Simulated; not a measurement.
# Monolayer P: surface electronic structure, part 2 of 3

How far below the vacuum do the levels of monolayer P lie, and where along the normal do they sit?

DFT, PBE, plane-wave PAW, default files, scalar-relativistic.

So far. Step 2 (The crystal that the slab is cut from): The DOS rests on a finite mesh, so a small value at the Fermi level is uncertain. At the Fermi level the DOS is 0.02 states/eV a cell, a small value.

## 4. Bands by layer

The main run: bands along the zone's path, the projected DOS and the planar potential.

Contents of input.yaml:

```yaml
crystal:
  lattice:
    - [4.4211036847, 0.0, 0.0]
    - [0.0, 3.3059928905, 0.0]
    - [0.0, 0.0, 17.13076816]
  atoms:
    - { symbol: P, position: [0.4179076794, 0.0, 0.5618927017] }
    - { symbol: P, position: [0.0820923206, 0.5, 0.5618927017] }
    - { symbol: P, position: [0.9179076794, 0.5, 0.4381072983] }
    - { symbol: P, position: [0.5820923206, 0.0, 0.4381072983] }
kpoints:
  mp_grid: { grid: [6, 8, 1] }
scf:
  occupations: { method: fermi_dirac, width: 0.02 }
  n_extra_bands: 8
hamiltonian:
  xc: pbe
  pseudopotentials: { kind: paw }
output:
  forces: true
  write_potential: true
  volumetric_format: []
  efg: { contact_densities: true }
  dos:
    projected: true
    de: 0.05
    e_range: [-30, 12]
    method: { smearing: { sigma: 0.12, scheme: gaussian } }
  eigenstates:
    kpoints:
      - [0.5, 0.0, 0.0]
      - [0.45, 0.0, 0.0]
      - [0.4, 0.0, 0.0]
      - [0.35, 0.0, 0.0]
      - [0.3, 0.0, 0.0]
      - [0.25, 0.0, 0.0]
      # [... 40 more points ...]
      - [0.5, 0.07142857, 0.0]
      - [0.5, 0.03571429, 0.0]
    e_range: [-8.0, 6.0]
    unfold:
      supercell_matrix: [[1, 0, 0], [0, 1, 0], [0, 0, 1]]
      layers:
        axis: 3
        edges: [0.204311, 0.408621, 0.423215, 0.576785, 0.591379, 0.795689]
```

Launch:

```bash
dft run input.yaml --threads 2 --pin off --max-ram 4096MiB --backend cpu --events-out ev --progress --plain --runs-dir out
```

Numbers of over 12 decimals in the logs are rounded to 6 here.

Output:

```text
[...]
Crystal: 4 atoms, lattice volume = 250.386 Å³
Basis set: ecut = 420 eV, 4949 PW (Γ), exchange–correlation on 60×48×240 points (8 copies of the dense FFT grid, shifted against one another)
Bands: 18, of which v1, the nominal top of the filled ones, is band 10 counted from 1 (9 counted from 0)
Symmetry: 8 space group operations
[...]
k-points: 20 of 48
[...]
SCF iter   1: F=—  HF=-3022.628136 eV  |F-HF|=—  |Δ(HF+E_count)|=         —  Δρ=1.56e-3  dr2=8.01e-3  ethr=1.77e-3  ⟨swp⟩=10.7  Hψ=3128  notcnv=0
[...]
SCF iter   6: F=-3022.627759 eV  HF=-3022.627759 eV  |F-HF|=1.44e-9  |Δ(HF+E_count)|=   3.82e-7  Δρ=9.59e-7  dr2=5.34e-9  ethr=5.00e-10  ⟨swp⟩=18.2  Hψ=3349  notcnv=0
SCF 1 converged in 6 iterations: F = -3022.627759 eV  dr2 = 5.34e-9
[...]
NSCF: frozen V_eff on 48 k-points
SCF converged after 6 iterations
Free energy (F): -3022.627759 eV
[...]
Internal energy: -3022.627759 eV  (E = F + TS)
E sigma→0 (E₀):  -3022.627759 eV
Fermi energy:    -0.874644 eV
[...]
--- Forces (eV/Å), atoms counted from 1 ---
  atom   1  P     -0.00206598    -0.00000000     0.09612237
  atom   2  P      0.00206598    -0.00000000     0.09612237
  atom   3  P     -0.00206598    -0.00000000    -0.09612237
  atom   4  P      0.00206598    -0.00000000    -0.09612237
  max |Σ_I F_I| component: 8.33e-17 eV/Å
[...]
atom   1  P  V_zz =    -8.106576   η = 0.0744   by run symmetry: allowed
            electrostatic potential = -1483.978524 V   contact ρ = 16026.255463 e/Å³
  atom   2  P  V_zz =    -8.106576   η = 0.0744   by run symmetry: allowed
            electrostatic potential = -1483.978524 V   contact ρ = 16026.255463 e/Å³
  atom   3  P  V_zz =    -8.106576   η = 0.0744   by run symmetry: allowed
            electrostatic potential = -1483.978524 V   contact ρ = 16026.255463 e/Å³
  atom   4  P  V_zz =    -8.106576   η = 0.0744   by run symmetry: allowed
            electrostatic potential = -1483.978524 V   contact ρ = 16026.255463 e/Å³
--- Band table (eV; the first three rows and the last of 20) ---
  k-point 0: bands = [... 6 lower, -4.7894, -3.1188, -3.0700, -1.2462, -0.5049, 0.2440, 1.3993, 2.1669, ... 4 higher]
  k-point 1: bands = [... 6 lower, -5.6284, -3.8556, -3.0317, -1.3075, -0.3263, 1.2488, 1.6354, 2.6002, ... 4 higher]
  k-point 2: bands = [... 6 lower, -5.3137, -4.1935, -2.9423, -1.7335, -0.0072, 0.1958, 1.9766, 2.3686, ... 4 higher]
  k-point 19: bands = [... 6 lower, -6.1408, -6.1408, -2.5693, -2.5693, 1.1555, 1.1555, 3.0392, 3.0392, ... 4 higher]
```

Run time: 8.2 s. Hardware: 2 threads of Arm Neoverse V2, shared host; peak memory 0.48 GiB.

This step gave:

```
free energy                                                         : -3022.6278 eV
Fermi energy                                                        : -0.8746 eV
gap on the k-mesh                                                   : 0.7413 eV
zero of energy                                                      : valence-band maximum
share of occupied states in no projected shell                      : 0.0168 of the occupied states in the window
ionisation potential, upper face                                    : 4.906 eV
upper vacuum level less the lowest empty level (Kohn–Sham affinity) : 4.165 eV
ionisation potential, lower face                                    : 4.906 eV
```

A(k,E), total over k along the path and E. Zero: valence-band maximum.

Ten even steps from '_' (0.01 eV⁻¹) to '@' (5.43 eV⁻¹), each cell a mean:
```
@@--....::::--::::..--..::__::++++::..==..____--++==++++##@@
..==--::....::==::____--..--..__--++++..____::++++++++--....
....::::::::..__--____::--::::::--__::++++++==..__....--==..
++++++**::____::__::__::==::--==__..==__________________..==
______::==--::..__::++::..++**==--==________________________
__________::::::::::..::::....::--__________________________
____________....____________________________________________
__..::____..::::::::..______________________________________
......::::..________::::______________________________::::..
--____::--____________..::________..::------..____..++====++
......::::==--::::::::::..::....++++==--::::==++++==..______
__--==::::::--==..____..::--++++..__________________________
**++::__________::..__..::--====__________________..::..::++
++--==--..________..::....--::::++..__________..++====++@@**
..::..----::::::______::::______..==::______..==..____::..__
____::----....::::..::..____________==::____==..______--____
________::++++++**--____..::----..____--++++..______--______
________________..======----::::==++++++##**..____::::______
__________..::::::----....__________....__..++====--________
________..::..______..________________________::::__________
______....____________..____________________________________
______..______________..____________________________________
```
Columns: k along the path (Å⁻¹) from 0 to 3.32; rows upwards: E (eV) from -7.33 to 3.61.

A(k,E), top over k along the path and E. Zero: valence-band maximum.

Ten even steps from '_' (0.00 eV⁻¹) to '@' (0.88 eV⁻¹), each cell a mean:
```
@@::______........__::....__==%%##::..::______::++**##%%##@@
..--::..____..::______::..==::__--++++..____--**++==--::....
....--........__..____..--::....::__::######++..____..::--..
======++::____..__..__--==::::--__..--__________________..==
______::++::..____::++::..==++--::::________________________
__________----====--........__..::__________________________
____________::....__________________________________________
____..____::--======..______________________________________
__..__::--::______..----______________________________....__
::____::==____________..--________..--==++++::..__..==--::--
__..::--..--::::::::::::..==::::**##**==--==**####==..______
__::==......::::..____..::--****..__________________________
--==..__________....__..::::----__________________::::....::
**::....__________........::..::==..____________==++**##@@%%
..--..........________....________--..________--..____....__
____------..__........______________--::____--..______..____
________::========::____........______::----..______..______
________________..------::......::::::--====______....______
__________..::::----::______________________--::::::________
________..::..______..________________________....__________
______....____________..____________________________________
______..____________________________________________________
```
Columns: k along the path (Å⁻¹) from 0 to 3.32; rows upwards: E (eV) from -7.33 to 3.61.

A(k,E), middle over k along the path and E. Zero: valence-band maximum.

Values in eV⁻¹, 12 rows by 16 columns, each cell a mean:
```
1.61 0.82 0.82 1.02 0.90 0.63 0.67 0.60 1.00 1.17 0.91 0.17 1.28 1.71 1.32 1.69
1.06 1.22 0.78 0.55 0.88 0.27 1.08 0.81 1.00 0.57 1.00 0.85 0.38 0.37 0.95 1.15
0.23 0.57 1.00 0.71 0.31 0.99 0.89 1.65 1.28 0.94 0.06 0.04 0.03 0.04 0.05 0.13
0.07 0.09 0.10 0.55 0.37 0.12 0.21 0.11 0.14 0.07 0.03 0.02 0.02 0.03 0.04 0.05
0.59 0.59 0.41 0.26 0.27 0.36 0.19 0.05 0.05 0.06 0.06 0.05 0.04 0.06 0.55 0.62
0.75 0.37 0.81 0.62 0.41 0.49 0.50 0.34 0.50 0.78 0.71 0.71 0.74 0.98 0.78 0.88
1.45 1.10 0.49 0.63 0.67 0.22 0.65 1.25 0.77 0.09 0.05 0.05 0.10 0.23 0.16 0.76
1.03 1.25 0.81 0.64 0.24 0.57 0.77 0.73 0.96 0.62 0.06 0.05 0.67 0.88 0.99 1.55
0.09 0.45 1.07 0.83 1.21 0.73 0.35 0.25 0.20 0.66 0.87 0.61 0.57 0.07 0.82 0.08
0.02 0.04 0.17 0.65 0.91 1.37 1.25 1.26 1.35 1.38 1.65 1.80 0.21 0.70 0.46 0.02
0.01 0.03 0.38 0.49 0.43 0.48 0.15 0.06 0.05 0.10 0.12 0.23 1.17 0.72 0.03 0.01
0.01 0.30 0.20 0.03 0.03 0.10 0.29 0.02 0.02 0.02 0.02 0.03 0.05 0.03 0.01 0.01
```
Columns: k along the path (Å⁻¹) from 0 to 3.32; rows upwards: E (eV) from -7.33 to 3.61.

Peaks of A(k,E) at the labelled points: for each region the eleven nearest the zero at most, each over 6 % of that point's highest, and the highest may be left out; weight and spread sum the levels within three half widths or 0.3 eV, so near peaks share levels. Peaks of the spectral function, the first 40 of 74 rows:

| point | weight on | E (eV) | A (1/eV) | weight near the peak | rms spread of levels (eV) |
| --- | --- | --- | --- | --- | --- |
| X | total | -3.11 | 6.649 | 2 | 0 |
| X | total | -2.63 | 6.66 | 2 | 0 |
| X | total | -1.05 | 6.406 | 2 | 0 |
| X | total | 2.03 | 6.427 | 2 | 0 |
| X | total | 3.41 | 7.806 | 4 | 0.097 |
| X | total | 3.59 | 7.797 | 4 | 0.097 |
| X | top | -3.11 | 1.545 | 0.48 | 0 |
| X | top | -2.63 | 0.468 | 0.126 | 0 |
| X | top | -1.05 | 0.612 | 0.19 | 0 |
| X | top | 2.03 | 0.936 | 0.291 | 0 |
| X | top | 3.59 | 1.744 | 0.677 | 0.083 |
| X | middle | -3.11 | 2.699 | 0.782 | 0 |
| X | middle | -2.63 | 4.868 | 1.49 | 0 |
| X | middle | -1.05 | 4.646 | 1.453 | 0 |
| X | middle | 2.03 | 3.682 | 1.146 | 0 |
| X | middle | 3.41 | 5.018 | 2.241 | 0.094 |
| X | middle | 3.57 | 3.731 | 2.241 | 0.094 |
| Γ | total | -4.71 | 3.894 | 2 | 0.1 |
| Γ | total | -4.53 | 3.892 | 2 | 0.1 |
| Γ | total | -3.55 | 3.269 | 1 | 0 |
| Γ | total | -1.85 | 6.053 | 2 | 0.024 |
| Γ | total | -0.01 | 3.268 | 1 | 0 |
| Γ | total | 0.73 | 3.3 | 1 | 0 |
| Γ | total | 1.49 | 3.305 | 1 | 0 |
| Γ | total | 2.65 | 3.295 | 1 | 0 |
| Γ | total | 3.41 | 3.334 | 1 | 0 |
| Γ | top | -4.69 | 0.44 | 0.269 | 0.096 |
| Γ | top | -4.51 | 0.611 | 0.269 | 0.096 |
| Γ | top | -3.55 | 0.185 | 0.054 | 0 |
| Γ | top | -1.85 | 0.788 | 0.26 | 0.023 |
| Γ | top | -0.01 | 0.75 | 0.231 | 0 |
| Γ | top | 0.73 | 0.837 | 0.258 | 0 |
| Γ | top | 1.49 | 0.358 | 0.105 | 0 |
| Γ | top | 2.65 | 0.347 | 0.104 | 0 |
| Γ | top | 3.41 | 0.176 | 0.045 | 0 |
| Γ | middle | -4.71 | 2.593 | 1.187 | 0.098 |
| Γ | middle | -4.53 | 2.052 | 1.187 | 0.098 |
| Γ | middle | -3.55 | 2.526 | 0.779 | 0 |
| Γ | middle | -1.85 | 3.552 | 1.174 | 0.024 |
| Γ | middle | -0.01 | 1.322 | 0.401 | 0 |

The DOS has structure finer than the step of the table below, so its rows give means over 0.5 eV, whole bins alone (the curve runs from -17.0 to 5.05 eV). Peaks (eV: height): total -9.15: 3.46, -3.35: 4.35, 1.85: 3.73, 2.65: 4.33, 2.95: 4.00, 3.65: 3.92, 4.55: 4.17; P 3p -5.05: 2.80, -3.35: 3.79, -1.55: 2.80, 1.85: 2.69, 2.65: 3.16, 2.95: 2.79, 3.65: 3.02; P 3s -14.35: 1.04, -13.05: 1.15, -12.55: 1.71, -11.95: 1.47, -9.75: 1.29, -9.15: 2.06, -8.55: 1.20.

The DOS by E, zero at the valence-band maximum; means over each step; values in states/eV/cell:

| E (eV) | total | P 3p | P 3s |
| --- | --- | --- | --- |
| -16.0 | 0 | 0 | 0 |
| -15.5 | 0.0285 | 0.00353 | 0.0249 |
| -15.0 | 0.686 | 0.119 | 0.565 |
| -14.5 | 0.928 | 0.228 | 0.697 |
| -14.0 | 0.777 | 0.209 | 0.564 |
| -13.5 | 0.908 | 0.267 | 0.637 |
| -13.0 | 0.992 | 0.269 | 0.718 |
| -12.5 | 1.68 | 0.450 | 1.22 |
| -12.0 | 1.40 | 0.370 | 1.02 |
| -11.5 | 0.397 | 0.113 | 0.282 |
| -11.0 | 0.339 | 0.112 | 0.225 |
| -10.5 | 0.365 | 0.139 | 0.223 |
| -10.0 | 0.780 | 0.311 | 0.459 |
| -9.5 | 1.63 | 0.619 | 0.993 |
| -9.0 | 1.37 | 0.537 | 0.818 |
| -8.5 | 1.15 | 0.511 | 0.624 |
| -8.0 | 0.509 | 0.210 | 0.293 |
| -7.5 | 0.821 | 0.418 | 0.393 |
| -7.0 | 0.0288 | 0.0126 | 0.0157 |
| -6.5 | 0.784 | 0.455 | 0.316 |
| -6.0 | 1.35 | 1.16 | 0.167 |
| -5.5 | 1.67 | 1.56 | 0.0817 |
| -5.0 | 2.71 | 2.42 | 0.237 |
| -4.5 | 1.81 | 1.42 | 0.355 |
| -4.0 | 1.84 | 1.50 | 0.296 |
| -3.5 | 2.59 | 2.26 | 0.281 |
| -3.0 | 2.68 | 2.38 | 0.240 |
| -2.5 | 1.15 | 1.03 | 0.0876 |
| -2.0 | 2.37 | 2.01 | 0.295 |
| -1.5 | 2.93 | 2.45 | 0.403 |
| -1.0 | 2.34 | 1.97 | 0.303 |
| -0.5 | 0.668 | 0.561 | 0.0834 |
| 0.0 | 0.326 | 0.285 | 0.0280 |
| 0.5 | 0.0526 | 0.0409 | 0.00821 |
| 1.0 | 0.654 | 0.507 | 0.0843 |
| 1.5 | 1.99 | 1.40 | 0.316 |
| 2.0 | 2.45 | 1.77 | 0.353 |
| 2.5 | 3.70 | 2.72 | 0.405 |
| 3.0 | 3.45 | 2.49 | 0.323 |
| 3.5 | 3.12 | 2.38 | 0.236 |
| 4.0 | 1.83 | 1.27 | 0.165 |
| 4.5 | 3.28 | 1.70 | 0.147 |

This run's widths, added to any smearing of the DOS itself: Gaussian 0.1 eV, Lorentzian 0.2 eV plus 0.08 an eV of depth. Intensity against binding energy, zero at the valence-band maximum; values in % of the maximum within 13 eV:

```
binding energy (eV)  21.2 eV  60 eV  1486.7 eV  5950 eV
               -1.0     2.75   2.99       3.18     2.30
               -0.5     4.56   4.79       4.82     3.33
                0.0     18.0   17.8       15.8     9.65
                0.5     32.7   32.9       30.9     20.0
                1.0     79.7   80.1       75.3     48.8
                1.5     98.3   99.2       94.3     61.8
                2.0     83.3   83.3       77.7     49.9
                2.5     59.8   58.2       50.4     29.8
                3.0     92.2   89.5       77.4     45.7
                3.5     88.1   87.2       79.2     49.4
                4.0     68.4   70.5       70.3     48.2
                4.5     67.2   70.0       71.3     49.8
                5.0     77.8   76.6       68.4     41.9
                5.5     63.0   61.4       53.1     31.4
                6.0     46.1   48.1       48.7     33.8
                6.5     26.3   32.6       43.7     36.9
                7.0     16.0   22.4       34.5     31.1
                7.5     18.3   28.8       49.0     46.2
                8.0     18.6   31.8       57.7     55.7
                8.5     21.7   38.9       73.1     71.4
                9.0     24.5   46.5       90.1     89.0
                9.5     24.9   49.2       97.1     96.4
               10.0     17.4   36.5       72.6     72.2
               10.5     10.6   26.5       53.6     53.6
               11.0     6.82   25.4       53.3     53.9
               11.5        -   30.7       66.3     67.6
               12.0        -   40.7       89.3     91.5
               12.5        -   43.9       97.0     99.5
               13.0        -   40.0       88.3     90.7
               13.5        -   35.9       79.2     81.3
               14.0        -   31.3       69.8     71.8
               14.5        -   26.8       60.6     62.5
               15.0        -   20.1       46.0     47.6
               15.5        -   12.4       28.2     29.2
               16.0        -   7.39       16.6     17.1
               16.5        -   4.87       10.8     11.1
```

Maxima picked by a test of local sharpness, so broad peaks and shoulders can be missing; peaks within 0.45 eV of a curve's cut are left out. Valence peaks, by row:

```
photon energy (eV)  binding energy (eV)  height (% of the maximum within 13 eV)  main shell  its share (%)
              21.2                9.278                                   26.23        P 3p          77.93
              21.2                5.028                                   78.12        P 3p          97.58
              21.2                3.278                                     100        P 3p          97.57
              21.2                1.528                                   99.13        P 3p          96.86
                60                12.38                                   44.17        P 3s          75.27
                60                9.278                                    50.9        P 3s          63.94
                60                4.978                                   76.98        P 3p          85.98
                60                3.278                                   97.85        P 3p          86.65
                60                1.528                                     100        P 3p          83.42
              1487                12.43                                   97.47        P 3s          93.32
              1487                9.328                                     100        P 3s          89.09
              1487                4.478                                   71.47        P 3s           53.3
              1487                3.928                                   70.73        P 3s          50.84
              1487                3.328                                   86.44        P 3p          58.19
              1487                1.528                                   95.16        P 3p          52.35
              5950                12.43                                     100        P 3s          98.25
              5950                9.328                                   99.16        P 3s          97.04
              5950                6.428                                   37.26        P 3s          90.07
              5950                4.428                                   50.28        P 3s          82.36
              5950                3.328                                   52.55        P 3s          74.29
              5950                1.528                                   62.36        P 3s          78.54
```

From the valence-band maximum. The planar mean, electrostatic potential by z:

| z (Å) | planar mean, electrostatic potential (eV) |
| --- | --- |
| 0.0 | 4.91 |
| 0.5 | 4.91 |
| 1.0 | 4.91 |
| 1.5 | 4.91 |
| 2.0 | 4.91 |
| 2.5 | 4.91 |
| 3.0 | 4.91 |
| 3.5 | 4.91 |
| 4.0 | 4.90 |
| 4.5 | 4.90 |
| 5.0 | 4.87 |
| 5.5 | 4.76 |
| 6.0 | 4.24 |
| 6.5 | 1.88 |
| 7.0 | -7.31 |
| 7.5 | -15.3 |
| 8.0 | -8.47 |
| 8.5 | -0.583 |
| 9.0 | -5.28 |
| 9.5 | -15.0 |
| 10.0 | -10.6 |
| 10.5 | 0.445 |
| 11.0 | 3.92 |
| 11.5 | 4.68 |
| 12.0 | 4.86 |
| 12.5 | 4.89 |
| 13.0 | 4.90 |
| 13.5 | 4.91 |
| 14.0 | 4.91 |
| 14.5 | 4.91 |
| 15.0 | 4.91 |
| 15.5 | 4.91 |
| 16.0 | 4.91 |
| 16.5 | 4.91 |

The intensity has structure finer than the step of the table below, so its rows give means over 1 eV, whole bins alone (the curve runs from -17.0 to 1.45 eV). Peaks (eV: height): P K-beta -3.3: 99.9, -1.6: 98.7; P K-beta, E along x -3.3: 111, -1.7: 99.2; P K-beta, E along y -5.1: 89.3, -3.4: 92.7; P K-beta, E along z -1.4: 153; P L2,3 -12.4: 99.9, -9.4: 99.3, -4.5: 42.2, -1.6: 51.8.

Shapes are the site's partial DOS without matrix elements, which overweights lines from ligand s bands. The intensity by emission energy less the core level's binding energy, zero at the valence-band maximum; means over each step; values in % of the unpolarised maximum:

| emission energy less the core level's binding energy (eV) | P K-beta | P K-beta, E along x | P K-beta, E along y | P K-beta, E along z | P L2,3 |
| --- | --- | --- | --- | --- | --- |
| -16 | 2.95 | 3.07 | 2.93 | 2.85 | 16.0 |
| -15 | 6.11 | 6.50 | 6.05 | 5.78 | 45.5 |
| -14 | 10.1 | 11.1 | 10.9 | 8.19 | 70.1 |
| -13 | 13.1 | 14.1 | 15.3 | 9.84 | 89.1 |
| -12 | 13.4 | 12.4 | 17.7 | 10.2 | 87.3 |
| -11 | 12.0 | 10.1 | 16.9 | 8.88 | 51.4 |
| -10 | 17.8 | 16.1 | 23.6 | 13.5 | 70.1 |
| -9 | 22.6 | 24.6 | 22.7 | 20.5 | 85.8 |
| -8 | 20.5 | 22.2 | 19.9 | 19.3 | 53.7 |
| -7 | 23.4 | 24.8 | 22.6 | 22.8 | 30.9 |
| -6 | 51.2 | 51.6 | 60.6 | 41.4 | 26.4 |
| -5 | 77.5 | 77.7 | 86.0 | 68.7 | 30.2 |
| -4 | 80.2 | 83.3 | 79.1 | 78.1 | 38.3 |
| -3 | 91.5 | 100 | 84.0 | 90.4 | 30.9 |
| -2 | 88.1 | 88.6 | 60.6 | 115 | 35.9 |
| -1 | 77.1 | 77.4 | 26.9 | 127 | 36.4 |
| 0 | 24.0 | 23.7 | 7.50 | 40.6 | 5.92 |

[end of part 2 of 3]

[Logs are printed without paths, hosts, clocks, repeated set-up lines and the standing remarks that a program may print on its own settings, such as how far it seeks lower states.]

[Hosts, paths, dates, database ids (printed as entryN), source tags and the programs' standing remarks are cut or masked in the printed files.]

[Maps of the electrostatic potential energy from the program leave out the sawtooth potential of an applied field or a dipole correction, so their vacuum need not be flat; work functions include it.]
